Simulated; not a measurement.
# CaI2 (P-3m1): the host for defect calculations

Before any defect goes in: CaI2 (P-3m1) at rest, and how it screens a charge.

Calculated with an electronic-structure code; plane-wave PAW DFT, PBEsol; relaxation of the host's cell and atoms; PAW set soft_1, in the first sound run; inputs show where later runs differ.

Report form: the programs' logs are mostly left out.

**1. The structure**

The structure is trigonal, space group P-3m1 (No. 164). Conventional cell: a = 4.529 Å, b = 4.529 Å, c = 7.210 Å, α = 90.00°, β = 90.00°, γ = 120.00°. Nearest to Ca lie 6 I at 3.15 Å. Nearest to I lie 3 Ca at 3.15 Å. Farther neighbours and most contacts between anions are not listed.

**2. Host cell relaxation**

Cell and atoms are relaxed together, until forces and stress fall under their thresholds.

Contents of cell/input.yaml:

```yaml
crystal:
  lattice:
    - [4.5289655, 0.0, 0.0]
    - [-2.2644828, 3.9221992, 0.0]
    - [0.0, 0.0, 7.20983]
  atoms:
    - { symbol: Ca, position: [0.0, 0.0, 0.0] }
    - { symbol: I, position: [0.33333333, 0.66666667, 0.24430237] }
    - { symbol: I, position: [0.66666667, 0.33333333, 0.75569763] }
basis:
  ecutwfc: 420
  xc_grid: 2
hamiltonian:
  xc: pbesol
  pseudopotentials: { kind: paw, paw: { folder: soft_1 }, xc_functional: pbe }
kpoints:
  mp_grid: { grid: [7, 7, 4] }
scf:
  occupations: { method: fixed }
  max_iter: 100
relax:
  f_tol: 0.005
  max_steps: 60
  cell: {}
output:
  forces: true
  stress: true
checkpoint:
  write: "../cell.run"
  compress: false
  write_wavefunctions: false
  write_every: 100000
```

On the command line:

```bash
dft run input.yaml --threads 6 --pin off --max-ram 65945MiB --backend cpu --events-out ev --progress --plain --runs-dir out
```

Wall time 3.4 s (6 threads of AMD EPYC 7R13 (Zen 3), shared host); peak memory 0.52 GiB; 14 s of CPU time.

The steps of the relaxation:

| step | energy less that of the first step (eV) | largest force component (eV/Å) | pressure (GPa) | volume (Å³) |
| --- | --- | --- | --- | --- |
| 1 | 0.0000 | 0.1444 | -0.95 | 128.07 |
| 2 | -0.0159 | 0.0030 | -0.26 | 124.73 |
| 3 | -0.0192 | 0.0020 | 0.02 | 121.23 |
| 4* | -0.0188 | 0.0020 | 0.02 | 121.23 |

Relaxation steps marked * repeat the geometry before them on a plane-wave basis chosen anew for their cell, so energy and pressure can jump there.

The run keeps the 12 symmetry operations that it works with, so distortions that break them were not tested.

| conventional cell, symmetrised | before | after | change |
| --- | --- | --- | --- |
| a (Å) | 4.529 | 4.427 | -2.3 % |
| b (Å) | 4.529 | 4.427 | -2.3 % |
| c (Å) | 7.210 | 7.144 | -0.9 % |
| volume (Å³/atom) | 42.69 | 40.41 | -5.3 % |

The atoms that moved most (Å, as changes of fractional coordinates times the final cell):

| atom | dx | dy | dz | length |
| --- | --- | --- | --- | --- |
| I2 | 0.000 | 0.000 | 0.020 | 0.020 |
| I3 | 0.000 | 0.000 | -0.020 | 0.020 |

The relaxed structure:

```
Ca I
1.0
     4.42651    0.00000    0.00000
    -2.21325    3.83347    0.00000
     0.00000    0.00000    7.14429
Ca I
1 2
Direct
  0.00000 0.00000 0.00000
  0.33333 0.66667 0.24712
  0.66667 0.33333 0.75288
```

This step gave:

| Property | Result |
| --- | --- |
| pressure | 0.01811 GPa |

The relaxation ends with a largest force component of 0.0020 eV/Å and a pressure of 0.02 GPa.

**3. Dielectric tensors of the host**

The response to a uniform electric field gives the electronic dielectric tensor.

This step: plane-wave PAW DFPT, PBEsol; dielectric tensors, Born charges and zone-centre modes of the host; PAW set soft_1.

Contents of eps/input.yaml:

```yaml
crystal:
  lattice:
    - [4.4265097167, 2.82e-08, 0.0]
    - [-2.2132548828, 3.8334698506, 0.0]
    - [0.0, 0.0, 7.1442921701]
  atoms:
    - { symbol: Ca, position: [0.0, 0.0, 0.0] }
    - { symbol: I, position: [0.3333333333, 0.6666666667, 0.2471198704] }
    - { symbol: I, position: [0.6666666667, 0.3333333333, 0.7528801296] }
basis:
  ecutwfc: 420
hamiltonian:
  xc: pbesol
  pseudopotentials: { kind: paw, paw: { folder: soft_1 }, xc_functional: pbe }
kpoints:
  mp_grid: { grid: [6, 6, 4] }
scf:
  occupations: { method: fixed }
  max_iter: 100
phonons:
  method: dfpt
  dielectric: true
  rigid_motions: translations
```

It took 31 s on 6 threads; peak memory 0.98 GiB; 2.6 min of CPU time.

Electronic dielectric tensor:

```
3.92 0.00 0.00
0.00 3.92 0.00
0.00 0.00 3.49
```

Static dielectric tensor:

```
6.75 0.00 0.00
0.00 6.75 0.00
0.00 0.00 4.08
```

The principal values of the electronic dielectric tensor are 3.49, 3.92 and 3.92. The principal values of the static dielectric tensor are 4.08, 6.75 and 6.75.

**4. Defect free supercell relaxed in its symmetry**

This cell, the one that will hold the defects, is built from the relaxed host. Its coarser k-points can move the atoms a little, so it is relaxed from the symmetric sites, as the reference for the test of stability.

This step: plane-wave PAW DFT, PBEsol; relaxation of the defect-free supercell in its symmetry; PAW set soft_1.

System of this step: CaI2 (P-3m1). The cell holds 54 atoms: 18 Ca and 36 I. Its edges and angles: a = 13.280 Å, b = 13.280 Å, c = 14.289 Å, α = 90.0°, β = 90.0°, γ = 120.0°.

Contents of pristine.symmetric/input.yaml:

```yaml
crystal:
  lattice:
    - [13.27952915, 8.46e-08, 0.0]
    - [-6.6397646483, 11.5004095519, 0.0]
    - [0.0, 0.0, 14.2885843401]
  atoms:
    - { symbol: Ca, position: [0.0, 0.0, 0.0] }
    - { symbol: I, position: [0.1111111111, 0.2222222222, 0.1235599352] }
    - { symbol: I, position: [0.2222222222, 0.1111111111, 0.3764400648] }
    - { symbol: Ca, position: [0.0, 0.0, 0.5] }
    - { symbol: I, position: [0.1111111111, 0.2222222222, 0.6235599352] }
    - { symbol: I, position: [0.2222222222, 0.1111111111, 0.8764400648] }
    - { symbol: Ca, position: [0.0, 0.3333333333, 0.0] }
    - { symbol: I, position: [0.1111111111, 0.5555555556, 0.1235599352] }
    - { symbol: I, position: [0.2222222222, 0.4444444444, 0.3764400648] }
    - { symbol: Ca, position: [0.0, 0.3333333333, 0.5] }
    - { symbol: I, position: [0.1111111111, 0.5555555556, 0.6235599352] }
    - { symbol: I, position: [0.2222222222, 0.4444444444, 0.8764400648] }
    - { symbol: Ca, position: [0.0, 0.6666666667, 0.0] }
    - { symbol: I, position: [0.1111111111, 0.8888888889, 0.1235599352] }
    - { symbol: I, position: [0.2222222222, 0.7777777778, 0.3764400648] }
    - { symbol: Ca, position: [0.0, 0.6666666667, 0.5] }
    - { symbol: I, position: [0.1111111111, 0.8888888889, 0.6235599352] }
    - { symbol: I, position: [0.2222222222, 0.7777777778, 0.8764400648] }
    - { symbol: Ca, position: [0.3333333333, 0.0, 0.0] }
    - { symbol: I, position: [0.4444444444, 0.2222222222, 0.1235599352] }
    - { symbol: I, position: [0.5555555556, 0.1111111111, 0.3764400648] }
    - { symbol: Ca, position: [0.3333333333, 0.0, 0.5] }
    - { symbol: I, position: [0.4444444444, 0.2222222222, 0.6235599352] }
    - { symbol: I, position: [0.5555555556, 0.1111111111, 0.8764400648] }
    - { symbol: Ca, position: [0.3333333333, 0.3333333333, 0.0] }
    - { symbol: I, position: [0.4444444444, 0.5555555556, 0.1235599352] }
    - { symbol: I, position: [0.5555555556, 0.4444444444, 0.3764400648] }
    - { symbol: Ca, position: [0.3333333333, 0.3333333333, 0.5] }
    - { symbol: I, position: [0.4444444444, 0.5555555556, 0.6235599352] }
    - { symbol: I, position: [0.5555555556, 0.4444444444, 0.8764400648] }
    - { symbol: Ca, position: [0.3333333333, 0.6666666667, 0.0] }
    - { symbol: I, position: [0.4444444444, 0.8888888889, 0.1235599352] }
    - { symbol: I, position: [0.5555555556, 0.7777777778, 0.3764400648] }
    - { symbol: Ca, position: [0.3333333333, 0.6666666667, 0.5] }
    - { symbol: I, position: [0.4444444444, 0.8888888889, 0.6235599352] }
    - { symbol: I, position: [0.5555555556, 0.7777777778, 0.8764400648] }
    - { symbol: Ca, position: [0.6666666667, 0.0, 0.0] }
    - { symbol: I, position: [0.7777777778, 0.2222222222, 0.1235599352] }
    - { symbol: I, position: [0.8888888889, 0.1111111111, 0.3764400648] }
    - { symbol: Ca, position: [0.6666666667, 0.0, 0.5] }
    - { symbol: I, position: [0.7777777778, 0.2222222222, 0.6235599352] }
    - { symbol: I, position: [0.8888888889, 0.1111111111, 0.8764400648] }
    - { symbol: Ca, position: [0.6666666667, 0.3333333333, 0.0] }
    - { symbol: I, position: [0.7777777778, 0.5555555556, 0.1235599352] }
    - { symbol: I, position: [0.8888888889, 0.4444444444, 0.3764400648] }
    - { symbol: Ca, position: [0.6666666667, 0.3333333333, 0.5] }
    - { symbol: I, position: [0.7777777778, 0.5555555556, 0.6235599352] }
    - { symbol: I, position: [0.8888888889, 0.4444444444, 0.8764400648] }
    - { symbol: Ca, position: [0.6666666667, 0.6666666667, 0.0] }
    - { symbol: I, position: [0.7777777778, 0.8888888889, 0.1235599352] }
    - { symbol: I, position: [0.8888888889, 0.7777777778, 0.3764400648] }
    - { symbol: Ca, position: [0.6666666667, 0.6666666667, 0.5] }
    - { symbol: I, position: [0.7777777778, 0.8888888889, 0.6235599352] }
    - { symbol: I, position: [0.8888888889, 0.7777777778, 0.8764400648] }
basis:
  ecutwfc: 420
  xc_grid: 2
hamiltonian:
  xc: pbesol
  pseudopotentials: { kind: paw, paw: { folder: soft_1 }, xc_functional: pbe }
kpoints:
  mp_grid: { grid: [1, 1, 1] }
scf:
  occupations: { method: fermi_dirac, width: 0.01 }
  max_iter: 100
  lower_state_search: "off"
output:
  forces: true
relax:
  f_tol: 0.015
  max_steps: 60
  escape_saddle: false
checkpoint:
  write: "../pristine.symmetric.run"
  compress: false
  write_wavefunctions: false
  write_every: 100000
```

On the command line:

```bash
dft run input.yaml --threads 6 --pin off --max-ram 65945MiB --backend cuda --events-out ev --progress --plain --runs-dir out
```

The job ended after 4.2 s (1 × NVIDIA H100 80GB HBM3 with 6 threads; peak memory 1.4 GiB).

The steps of the relaxation:

| step | energy less that of the first step (eV) | largest force component (eV/Å) |
| --- | --- | --- |
| 1 | 0.0000 | 0.0198 |
| 2 | -0.0017 | 0.0057 |

Forces are held to the 216 operations that the run works with; a distortion that breaks them can't arise in this run.

**5. Defect free supercell relaxed from displaced atoms**

This step: plane-wave PAW DFT, PBEsol; relaxation of the defect-free supercell from random displacements, a test of the host's stability; PAW set soft_1.

pristine.rattled/input.yaml, as its differences from pristine.symmetric/input.yaml of step 4:

```diff
@@ -76,6 +76,6 @@
   f_tol: 0.015
-  max_steps: 60
-  escape_saddle: false
+  max_steps: 120
+  random_displacement: { amplitude: 0.06, seed: 406 }
 checkpoint:
-  write: "../pristine.symmetric.run"
+  write: "../pristine.rattled.run"
   compress: false
```

It took 4.8 s on 1 × NVIDIA H100 80GB HBM3 with 6 threads; peak memory 1.4 GiB.

The steps of the relaxation:

| step | energy less that of the first step (eV) | largest force component (eV/Å) |
| --- | --- | --- |
| 1 | 0.0000 | 0.3794 |
| 2 | -0.2737 | 0.1050 |
| 3 | -0.3028 | 0.0054 |
| 4 | -0.3028 | 0.0054 |

The atoms that moved most (Å, from the sites as typed, ahead of the random displacement, the mean shift of all atoms taken out):

| atom | dx | dy | dz | length |
| --- | --- | --- | --- | --- |
| I6 | 0.001 | -0.005 | 0.010 | 0.011 |
| I24 | 0.001 | -0.003 | 0.010 | 0.011 |
| I17 | -0.003 | -0.002 | -0.009 | 0.010 |
| I8 | 0.003 | 0.000 | -0.009 | 0.010 |
| I29 | -0.001 | 0.002 | -0.009 | 0.009 |
| Ca19 | 0.001 | 0.000 | 0.009 | 0.009 |
| I11 | -0.002 | 0.005 | -0.008 | 0.009 |
| I42 | 0.002 | -0.004 | 0.008 | 0.009 |

The relaxation ends 5.6 meV an atom lower than the displaced start, with a largest force component of 0.0054 eV/Å.

**6. Host on a dense mesh**

This step: plane-wave PAW DFT, PBEsol; single point of the defect-free host, a test of the k-point sampling; PAW set soft_1.

System of this step: CaI2 (P-3m1). The structure is trigonal, space group P-3m1 (No. 164). Conventional cell: a = 4.427 Å, b = 4.427 Å, c = 7.144 Å, α = 90.00°, β = 90.00°, γ = 120.00°. Nearest to Ca lie 6 I at 3.11 Å. Nearest to I lie 3 Ca at 3.11 Å. Farther neighbours and most contacts between anions are not listed.

Contents of dense/input.yaml:

```yaml
crystal:
  lattice:
    - [4.4265097167, 2.82e-08, 0.0]
    - [-2.2132548828, 3.8334698506, 0.0]
    - [0.0, 0.0, 7.1442921701]
  atoms:
    - { symbol: Ca, position: [0.0, 0.0, 0.0] }
    - { symbol: I, position: [0.3333333333, 0.6666666667, 0.2471198704] }
    - { symbol: I, position: [0.6666666667, 0.3333333333, 0.7528801296] }
basis:
  ecutwfc: 420
  xc_grid: 2
hamiltonian:
  xc: pbesol
  pseudopotentials: { kind: paw, paw: { folder: soft_1 }, xc_functional: pbe }
kpoints:
  mp_grid: { grid: [7, 7, 4] }
scf:
  occupations: { method: fermi_dirac, width: 0.01 }
  max_iter: 100
  lower_state_search: "off"
checkpoint:
  write: "../dense.run"
  compress: false
  write_wavefunctions: false
  write_every: 100000
```

On the command line:

```bash
dft run input.yaml --threads 6 --pin off --max-ram 65945MiB --backend cpu --events-out ev --progress --plain --runs-dir out
```

Run time: 0.97 s. Hardware: 6 threads; peak memory 0.48 GiB.

**7. Defect free supercell at the zone centre**

The supercell is run at the zone centre, to see how far that sampling misses the dense mesh.

System of this step: CaI2 (P-3m1). The cell holds 54 atoms: 18 Ca and 36 I. Its edges and angles: a = 13.280 Å, b = 13.280 Å, c = 14.289 Å, α = 90.0°, β = 90.0°, γ = 120.0°.

pristine.sampling_gamma/input.yaml, as its differences from pristine.rattled/input.yaml of step 5:

```diff
@@ -72,10 +72,4 @@
   lower_state_search: "off"
-output:
-  forces: true
-relax:
-  f_tol: 0.015
-  max_steps: 120
-  random_displacement: { amplitude: 0.06, seed: 406 }
 checkpoint:
-  write: "../pristine.rattled.run"
+  write: "../pristine.sampling_gamma.run"
   compress: false
```

On the command line:

```bash
dft run input.yaml --threads 6 --pin off --max-ram 65945MiB --backend cuda --events-out ev --progress --plain --runs-dir out
```

Wall time 2.7 s (1 × NVIDIA H100 80GB HBM3 with 6 threads); peak memory 1.2 GiB.

**8. Defect free supercell at the quarter point**

The supercell is run at one point off the zone centre, to see how far that sampling misses the dense mesh.

pristine.sampling_quarter/input.yaml, as its differences from pristine.sampling_gamma/input.yaml of step 7:

```diff
@@ -67,3 +67,3 @@
 kpoints:
-  mp_grid: { grid: [1, 1, 1] }
+  mp_grid: { grid: [1, 1, 1], shift: [0.25, 0.25, 0.25] }
 scf:
@@ -73,3 +73,3 @@
 checkpoint:
-  write: "../pristine.sampling_gamma.run"
+  write: "../pristine.sampling_quarter.run"
   compress: false
```

Elapsed: 2.5 s, on 1 × NVIDIA H100 80GB HBM3 with 6 threads; peak memory 1.3 GiB; 3.4 s of CPU time.

**9. What came out**

| Quantity | Value |
| --- | --- |
| primitive cell vectors, lengths | 4.427, 4.427, 7.144 Å |
| electronic dielectric constant | principal values (3.49, 3.92, 3.92) |
| static dielectric constant | principal values (4.08, 6.75, 6.75) |
| gap on the k-mesh of the response run (PBEsol) | 3.52 eV |
| supercell relaxed in its symmetry less the displaced and relaxed one | 0.000 eV |
| energy an atom at the zone centre alone less that on the dense mesh | 0.015 eV |
| energy an atom at one point at (¼, ¼, ¼) less that on the dense mesh | -0.005 eV |

Step 4: First to last step the energy falls by 0.002 eV; the largest move, 0.007 Å, is that of I5 and 35 other atoms alike. Step 5: The energy fell by 0.303 eV from the randomly displaced start; against the sites as typed, I6 ends farthest off, by 0.01 Å, once the mean shift is taken out. The displaced cell ends within 0.01 eV of the symmetric one relaxed in its symmetry, so no lower structure shows in this supercell. The k-mesh can miss the band edges, so this gap is an upper bound at this level. All at zero temperature.

[Logs are printed without paths, hosts, clocks, repeated set-up lines and the standing remarks that a program may print on its own settings, such as how far it seeks lower states.]

[Hosts, paths, dates, database ids (printed as entryN), source tags and the programs' standing remarks are cut or masked in the printed files.]

[Runs of the host that timed out are not shown.]

[For some hosts the program warned that the k-mesh of the response run may be too coarse for force constants and the static dielectric constant; such warnings are not always shown.]
